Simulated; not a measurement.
# Debugging a many-body input for GeAs (P-1)

A first try at the G0W0 gap of GeAs (P-1), what the program said, and an input that works.

Program: an electronic-structure code. Level of theory: G0W0 on LDA, plane waves, PAW. Results are calculated unless marked as measured.

## (1) The structure

The cell holds 12 atoms: 6 Ge and 6 As. Cell: a = 3.810 Å, b = 7.669 Å, c = 9.322 Å, α = 81.7°, β = 90.0°, γ = 75.6°.

As a file:

```cif
data_structure
_symmetry_space_group_name_H-M 'P 1'
_symmetry_Int_Tables_number 1
_cell_length_a 3.8100
_cell_length_b 7.6687
_cell_length_c 9.3221
_cell_angle_alpha 81.729
_cell_angle_beta 89.999
_cell_angle_gamma 75.617
_cell_volume 260.90
loop_
_atom_site_label
_atom_site_type_symbol
_atom_site_fract_x
_atom_site_fract_y
_atom_site_fract_z
_atom_site_occupancy
Ge1 Ge 0.25102 0.49786 0.21494 1
Ge2 Ge 0.74898 0.50214 0.78506 1
Ge3 Ge 0.37589 0.24827 0.07343 1
Ge4 Ge 0.62411 0.75173 0.92657 1
Ge5 Ge 0.93072 0.13860 0.41085 1
Ge6 Ge 0.06928 0.86140 0.58915 1
As7 As 0.64604 0.70773 0.19133 1
As8 As 0.35396 0.29227 0.80867 1
As9 As 0.97299 0.05411 0.16241 1
As10 As 0.02701 0.94589 0.83759 1
As11 As 0.33467 0.33071 0.46075 1
As12 As 0.66533 0.66929 0.53925 1
```

The structure was relaxed with LDA. The runs that relaxed it are not among those shown. The default PAW set here is soft_2. Its files were made with PBE.

## (2) First try

input.yaml reads:

```yaml
crystal:
  lattice:
    - [3.8099604297, 0.0013895143, -0.0012181278]
    - [1.9021474516, 7.4185884251, -0.3943157381]
    - [0.0023216852, 1.871139159, 9.1323756403]
  atoms:
    - { symbol: Ge, position: [0.2510184638, 0.4978583455, 0.214935365] }
    - { symbol: Ge, position: [0.7489815362, 0.5021416545, 0.785064635] }
    - { symbol: Ge, position: [0.3758913741, 0.2482705906, 0.0734263813] }
    - { symbol: Ge, position: [0.6241086259, 0.7517294094, 0.9265736187] }
    - { symbol: Ge, position: [0.9307196221, 0.1385984072, 0.4108530932] }
    - { symbol: Ge, position: [0.0692803779, 0.8614015928, 0.5891469068] }
    - { symbol: As, position: [0.6460427906, 0.7077281738, 0.1913316215] }
    - { symbol: As, position: [0.3539572094, 0.2922718262, 0.8086683785] }
    - { symbol: As, position: [0.9729924268, 0.0541104593, 0.1624128965] }
    - { symbol: As, position: [0.0270075732, 0.9458895407, 0.8375871035] }
    - { symbol: As, position: [0.3346671194, 0.3307145446, 0.4607482991] }
    - { symbol: As, position: [0.6653328806, 0.6692854554, 0.5392517009] }
kpoints:
  mp_grid: { grid: [2, 2, 2] }
hamiltonian:
  xc: lda
scf:
  occupations: { method: fixed }
gw:
  n_empty_bands: 423
  ecut_chi: 80
  qp_bands: [v4, c4]
  qp_kpoints: band_edges
  screening: { model: contour_deformation }
```

Run with:

```console
dft run input.yaml --threads 3 --pin off --max-ram 92160MiB --backend cuda --events-out ev --progress --plain --runs-dir out --devices 1 --max-vram 13GiB
```

Numbers of over 12 decimals in the logs are rounded to 6 here.

What it wrote:

```text
GPUs: using 1 of 1 available (devices: 1).
Engine: dft, x86_64-unknown-linux-gnu
Pseudopotentials: kind: paw
Pseudopotential: Ge, paw, valence charge 14, recommended cutoff 420 eV (normal), Ge.paw
Pseudopotential: As, paw, valence charge 15, recommended cutoff 420 eV (normal), As.paw
Functional definition: SPW92
  exchange = slater_x
  correlation = pw_c
device memory: the entry about to start is reckoned to put 4.5 GiB on a device that reports 51.2 GiB free (of which the cap on the GPU budget leaves the run 13.0 GiB)
GPU FFT provider: cuFFT
GPU libraries: cuBLAS 13.8.2, cuFFT 12.4.0, cuSOLVER 12.3.4
Crystal: 12 atoms, lattice volume = 260.905 Å³
Basis set: ecut = 420 eV, 5125 PW (Γ)
Bands: 105, of which v1, the nominal top of the filled ones, is band 87 counted from 1 (86 counted from 0)
Symmetry: 2 space group operations
Space group: P-1 (ITA 2), of the structure as read, at distance tolerance 6.4e-5 Å
k-points: 8
Non-local potential: Ge, projectors of the file, l = 0: 2, l = 1: 2, l = 2: 3, l = 3: 1
Non-local potential: As, projectors of the file, l = 0: 2, l = 1: 2, l = 2: 3, l = 3: 1
PAW form: soft (Blöchl's): semilocal exchange-correlation on the pseudo side does not see the compensation charge
PAW frozen core: Ge, regenerated for the run's functional, and the local potential with it (the file was generated under x = pbe(κ = 0.804, μ = 0.219515), c = pbe(β = 0.066725))
PAW frozen core: As, regenerated for the run's functional, and the local potential with it (the file was generated under x = pbe(κ = 0.804, μ = 0.219515), c = pbe(β = 0.066725))
PAW one-centre angular grid: Ge, 590 points (default); XC on 64 Gauss nodes
PAW one-centre angular grid: As, 590 points (default); XC on 64 Gauss nodes
Initial density: superposition of atomic densities (neutral atoms: chi_scale 0, normalization atom), corrected by the library's trained network
Initial wavefunctions: pseudopotential atomic-orbital guess
GPU buffer pool allocated for 93312 grid points (all kernels)
GPU transforms: local potential and band sums: pruned to the plane-wave sphere, on 25×54×64
Functional: x = slater, c = lda
SCF iter   1: F=—  HF=-53934.426019 eV  |F-HF|=—  |Δ(HF+E_count)|=         —  Δρ=7.54e-3  dr2=1.36e-1  ethr=1.77e-3  ⟨swp⟩=4.9  Hψ=2541  notcnv=0  defer=120
preconditioner: auto → Resta (q_TF=auto, 2.550 Å⁻¹)  ε∞=4.4  [insulator: Δε(μ)=0.171 eV  Ē_g=9.131 eV  n_scr=68 (ndim 8)  ℏωp=16.9 eV  f_vac=0.034  ε∞_Penn≈4.4]
SCF iter   2: F=—  HF=-53934.383983 eV  |F-HF|=—  |Δ(HF+E_count)|=   4.20e-2  Δρ=4.31e-3  dr2=4.38e-2  ethr=7.80e-5  ⟨swp⟩=2.0  Hψ=984  notcnv=0  defer=128
SCF iter   3: F=—  HF=-53934.368944 eV  |F-HF|=—  |Δ(HF+E_count)|=   1.50e-2  Δρ=7.30e-4  dr2=2.79e-3  ethr=2.52e-5  ⟨swp⟩=2.0  Hψ=986  notcnv=0  defer=128
SCF iter   4: F=—  HF=-53934.368040 eV  |F-HF|=—  |Δ(HF+E_count)|=   9.04e-4  Δρ=2.58e-4  dr2=2.41e-4  ethr=1.60e-6  ⟨swp⟩=2.0  Hψ=1458  notcnv=0  defer=128
SCF iter   5: F=—  HF=-53934.367985 eV  |F-HF|=—  |Δ(HF+E_count)|=   5.53e-5  Δρ=1.07e-4  dr2=3.49e-5  ethr=1.39e-7  ⟨swp⟩=2.0  Hψ=1290  notcnv=0  defer=88
SCF iter   6: F=—  HF=-53934.367989 eV  |F-HF|=—  |Δ(HF+E_count)|=   3.40e-6  Δρ=3.15e-5  dr2=4.72e-6  ethr=2.01e-8  ⟨swp⟩=2.0  Hψ=1446  notcnv=0  defer=86
SCF iter   7: F=—  HF=-53934.367987 eV  |F-HF|=—  |Δ(HF+E_count)|=   1.20e-6  Δρ=1.33e-5  dr2=4.64e-7  ethr=2.71e-9  ⟨swp⟩=2.0  Hψ=1450  notcnv=0  defer=86
SCF iter   8: F=-53934.367987 eV  HF=-53934.367987 eV  |F-HF|=2.01e-8  |Δ(HF+E_count)|=   1.18e-9  Δρ=2.96e-6  dr2=2.68e-8  ethr=5.75e-11  ⟨swp⟩=9.1  Hψ=3651  notcnv=0
SCF 1 converged in 8 iterations: F = -53934.367987 eV  dr2 = 2.68e-8
[...]
device memory: the entry about to start is reckoned to put 5.5 GiB (of the 5.7 GiB reckoned in all, the device holds 0.1 GiB already) on a device that reports 51.1 GiB free (of which the cap on the GPU budget leaves the run 12.9 GiB)
NSCF: frozen V_eff on 8 k-points
[...]
k-point 2: bands = [... 83 lower, 8.2495, 8.4795, 8.9907, 9.2479, 9.7607, 10.0832, 10.4902, 10.6882, ... 14 higher]
  k-point 7: bands = [... 83 lower, 7.1947, 7.7765, 8.3599, 8.3785, 9.8013, 10.1148, 10.1185, 11.1201, ... 14 higher]
--- G₀W₀: contour deformation, 8 samples at zero and on the imaginary axis and 1 off it, 8 q-points, 423 empty bands' worth ---
  eigenvalues of the whole cell's RPA ε∞ on this k-mesh (on a slab, of 1 + 4πα/V) = 29.1511, 39.8879, 708.2826; static W/v taken at q = 0 is -0.003624
  gw.qp_kpoints: band_edges: 8 of 8 stored k-points solved, in 1 pass; an edge of the gap read off the rows below is read off those points alone
  `?` marks the rows in doubt; gw_qp.tsv's column doubts and the gw_qp event give each row's grounds
    ik  band        ε_KS         Σx   Σc(E_QP)       V_xc       Z   E_QP_lin       E_QP  E_QP is
     0    84      7.7086   -16.8358     2.1554   -14.6521  0.6832     7.6793     7.6801  root
     0    85      7.8843   -16.7382     2.0933   -14.6193  0.6731     7.8582     7.8587  root
     0    86      8.0853   -16.6946     1.9681   -14.6929  0.6928     8.0507     8.0517  root
     0    87      8.3916   -15.2405     0.6907   -14.7478  0.7178     8.5846     8.5895  root
     0    88     10.1642    -9.5533    -3.8076   -13.7119  0.7113    10.5225    10.5153  root ?
     0    89     10.6849    -8.5826    -4.2305   -13.0974  0.6992    10.9833    10.9691  root ?
     0    90     11.1768    -9.9002    -4.2161   -14.6262  0.7044    11.6364    11.6867  root
     0    91     11.5398    -9.7967    -4.4033   -14.6239  0.6958    11.9482    11.9638  root ?
     1    84      8.0264   -16.9890     2.0666   -14.8832  0.6990     7.9873     7.9872  root
     1    85      8.0867   -15.2223     1.1030   -14.1772  0.7123     8.1439     8.1447  root
     1    86      8.3874   -16.9531     1.8633   -15.0643  0.7056     8.3620     8.3620  root
     1    87      8.4481   -15.5177     0.8376   -14.8087  0.7196     8.5741     8.5767  root
     1    88     10.1233    -9.0598    -3.7026   -13.0880  0.7234    10.4605    10.4487  root ?
     1    89     10.3132    -9.0165    -3.9001   -13.2234  0.7060    10.6376    10.6200  root ?
     1    90     10.3913    -9.3889    -3.8069   -13.5787  0.7225    10.7668    10.7742  root ?
     1    91     10.9179    -8.9977    -4.2056   -13.5898  0.6926    11.2707    11.3044  root ?
     2    84      8.2495   -16.9650     1.9838   -14.9426  0.7014     8.2112     8.2110  root
     2    85      8.4795   -15.4224     0.8793   -14.6446  0.7233     8.5790     8.5809  root
     2    86      8.9907   -14.6587     0.0056   -15.0143  0.7846     9.3834     9.3518  root
     2    87      9.2479   -14.9630     0.5640   -14.5608  0.7088     9.4057     9.4096  root
     2    88      9.7607   -10.5569    -3.6359   -14.7435  0.7127    10.2624    10.3114  root
[...]
2    90     10.4902    -9.0883    -4.0670   -13.5320  0.7017    10.8389    10.8669  root ?
[...]
3    89     10.0624    -9.9990    -3.5299   -13.9021  0.7160    10.4323    10.4355  root ?
     3    90     10.0818    -9.5724    -3.7749   -13.7056  0.6958    10.4197    10.4401  root ?
[...]
4    89     10.7760    -9.5082    -3.7652   -13.6155  0.7312    11.1243    11.1180  root ?
[...]
4    91     10.9540    -9.5941    -3.8715   -13.8922  0.7308    11.3591    11.3806  root ?
[...]
5    88      9.8017    -9.7179    -3.5271   -13.6517  0.7304    10.1927    10.2084  root ?
     5    89     10.1147   -10.4109    -3.4476   -14.3338  0.7266    10.5500    10.5900  root ?
     5    90     10.1186    -9.4297    -3.6902   -13.4486  0.7112    10.4568    10.4473  root ?
[...]
6    89     10.7760    -9.5083    -3.7652   -13.6154  0.7311    11.1242    11.1179  root ?
[...]
6    91     10.9533    -9.5940    -3.8713   -13.8917  0.7307    11.3582    11.3797  root ?
     7    84      7.1947   -15.5378     1.5196   -14.0132  0.7433     7.1899     7.1897  root
     7    85      7.7765   -15.3981     1.2549   -14.1869  0.7088     7.8197     7.8203  root
     7    86      8.3599   -15.5063     1.0726   -14.5174  0.7166     8.4422     8.4436  root
     7    87      8.3785   -15.3318     1.1181   -14.2756  0.7154     8.4395     8.4404  root
     7    88      9.8013    -9.7184    -3.5268   -13.6519  0.7304    10.1922    10.2079  root ?
     7    89     10.1148   -10.4104    -3.4478   -14.3333  0.7266    10.5501    10.5900  root ?
     7    90     10.1185    -9.4301    -3.6897   -13.4487  0.7112    10.4567    10.4474  root ?
     7    91     11.1201    -8.2087    -3.9674   -12.4075  0.7227    11.3634    11.3515  root
[key lines of the parts left out:]
SCF converged after 8 iterations
Free energy (F): -53934.367987 eV
Fermi energy:    9.376617 eV
```

Wall time 23 s (1 × NVIDIA H100 80GB HBM3 (shared by 6 runs) with 3 threads of AMD EPYC 7R13 (Zen 3), shared host); peak memory 1.8 GiB.

**Diagnosis.**

The run ended normally, though the input holds a fault or crude settings.

The fault: G0W0 on a mesh far too coarse. So few points can't sample the density or the screening, and the band edges may lie elsewhere in the zone.

It printed a gap of 0.43 eV, which is an artefact of the settings.

## (3) A better input

G0W0 replaces the xc potential by the self-energy, built once from these orbitals. Only a window of levels is corrected, while the sums run over the empty bands that the input names.

input.yaml: that of step 2 with these lines changed.

```diff
@@ -19,3 +19,3 @@
 kpoints:
-  mp_grid: { grid: [2, 2, 2] }
+  mp_grid: { grid: [4, 4, 2] }
 hamiltonian:
@@ -25,4 +25,4 @@
 gw:
-  n_empty_bands: 423
-  ecut_chi: 80
+  n_empty_bands: 408
+  ecut_chi: 78
   qp_bands: [v4, c4]
```

What it wrote:

```text
GPUs: using 1 of 1 available (devices: 1).
[...]
GPU FFT provider: cuFFT
GPU libraries: cuBLAS 13.8.2, cuFFT 12.4.0, cuSOLVER 12.3.4
Crystal: 12 atoms, lattice volume = 260.905 Å³
Basis set: ecut = 420 eV, 5125 PW (Γ)
Bands: 105, of which v1, the nominal top of the filled ones, is band 87 counted from 1 (86 counted from 0)
[... 1 set-up line as in the run before ...]
[...]
k-points: 20 of 32
[...]
GPU buffer pool allocated for 93312 grid points (all kernels)
[...]
SCF iter   1: F=—  HF=-53936.522370 eV  |F-HF|=—  |Δ(HF+E_count)|=         —  Δρ=5.01e-3  dr2=3.82e-2  ethr=1.77e-3  ⟨swp⟩=5.0  Hψ=6326  notcnv=0  defer=311
[...]
SCF iter   7: F=-53936.500662 eV  HF=-53936.500662 eV  |F-HF|=5.16e-8  |Δ(HF+E_count)|=   2.64e-7  Δρ=5.24e-6  dr2=9.64e-8  ethr=5.75e-11  ⟨swp⟩=8.1  Hψ=9072  notcnv=0
SCF 1 converged in 7 iterations: F = -53936.500662 eV  dr2 = 9.64e-8
[...]
1    87      8.4075   -15.5306     0.8110   -14.8216  0.7227     8.5074     8.5094  root
     1    88     10.1097    -9.1601    -3.5307   -13.1379  0.7304    10.4999    10.5568  root
     1    89     10.2814    -9.2961    -3.5321   -13.2677  0.7257    10.6648    10.7208  root
     1    90     10.3700    -9.4537    -3.6487   -13.5893  0.7310    10.8016    10.8570  root
     1    91     10.9090    -9.2525    -3.8979   -13.6371  0.7189    11.3354    11.3956  root
[...]
4    91     10.6852    -8.5730    -3.7449   -12.5681  0.7275    10.9490    10.9354  root ?
[...]
15    91     11.0920    -8.2118    -3.8917   -12.4496  0.7280    11.3970    11.4381  root ?
[...]
19    87      8.3371   -15.3486     1.1048   -14.2845  0.7154     8.3774     8.3780  root
    19    88      9.7695    -9.8092    -3.3597   -13.6730  0.7358    10.2176    10.2736  root
    19    89     10.0793   -10.4169    -3.3875   -14.3488  0.7280    10.5706    10.6237  root
    19    90     10.1101    -9.6244    -3.4234   -13.5158  0.7310    10.5186    10.5781  root
    19    91     11.0919    -8.2135    -3.8915   -12.4516  0.7280    11.3970    11.4384  root ?
[key lines of the parts left out:]
SCF converged after 7 iterations
Free energy (F): -53936.500662 eV
Fermi energy:    9.355550 eV
```

Elapsed: 2.9 min, on 1 × NVIDIA H100 80GB HBM3 (shared by 6 runs) with 3 threads; peak memory 2.7 GiB; 4.3 min of CPU time.

This step gave:

- bands summed: 495
- RPA ε∞ on this mesh (eigenvalues): 24.25, 24.71, 231.1
- plane waves in the screening matrix: 419
- q-points in the mesh: 32
- G0W0 gap on the mesh: 0.4798 eV
- k of the valence top: 0, -0.5, -0.5
- k of the conduction bottom: 0, -0.5, -0.5
- starting gap on the mesh: 0.1653 eV
- Z at the valence top: 0.7279
- Z at the conduction bottom: 0.7345
- least direct G0W0 gap on the computed points: 0.4798 eV

The gap on the mesh goes from 0.17 eV to 0.48 eV, a correction of +0.31 eV. Between the two edge states, bare exchange in place of the xc potential would open the gap by 3.27 eV, and correlation takes back 2.95 eV.

## (4) Summary of results

* first try: converged after 23 s
* better run: G0W0 gap on the mesh 0.48 eV (4×4×2 mesh, 408 empty bands, screening to 78 eV)

The second run differs in: mesh, empty bands and screening cutoff (eV). Bands and cutoff are finite, so the gap is not at the basis limit. The miss can reach some tenths of an eV and take either sign; the mesh is an error of its own. The 4×4×2 mesh is coarse for this cell (its supercell is 15 Å along the shortest edge). The RPA ε∞ on it, from the LDA start, is 24.25, 24.71 and 231.12; such meshes misread the long-range screening, most where the gap is narrow. On this mesh the RPA ε∞ passes 90, more than nearly any semiconductor shows; a coarse mesh does this where one point with a narrow direct gap carries much weight. The screening is then too strong, and the G0W0 gap should not be taken as the material's. The many-body steps are scalar-relativistic: spin-orbit coupling is not in them.

[Paths, hosts, dates, memory and timing lines, banners, echoed tables and standing remarks are left out of the program output.]

[Logs are printed without paths, hosts, clocks, repeated set-up lines and the standing remarks that a program may print on its own settings, such as how far it seeks lower states.]

[Runs of the session that timed out or met a known fault of the program may be left out.]

[Cells called generated may have been cut or substituted from an entry of the Crystallography Open Database or the Materials Project.]

[Hosts, paths, dates, database ids (printed as entryN), source tags and the programs' standing remarks are cut or masked in the printed files.]
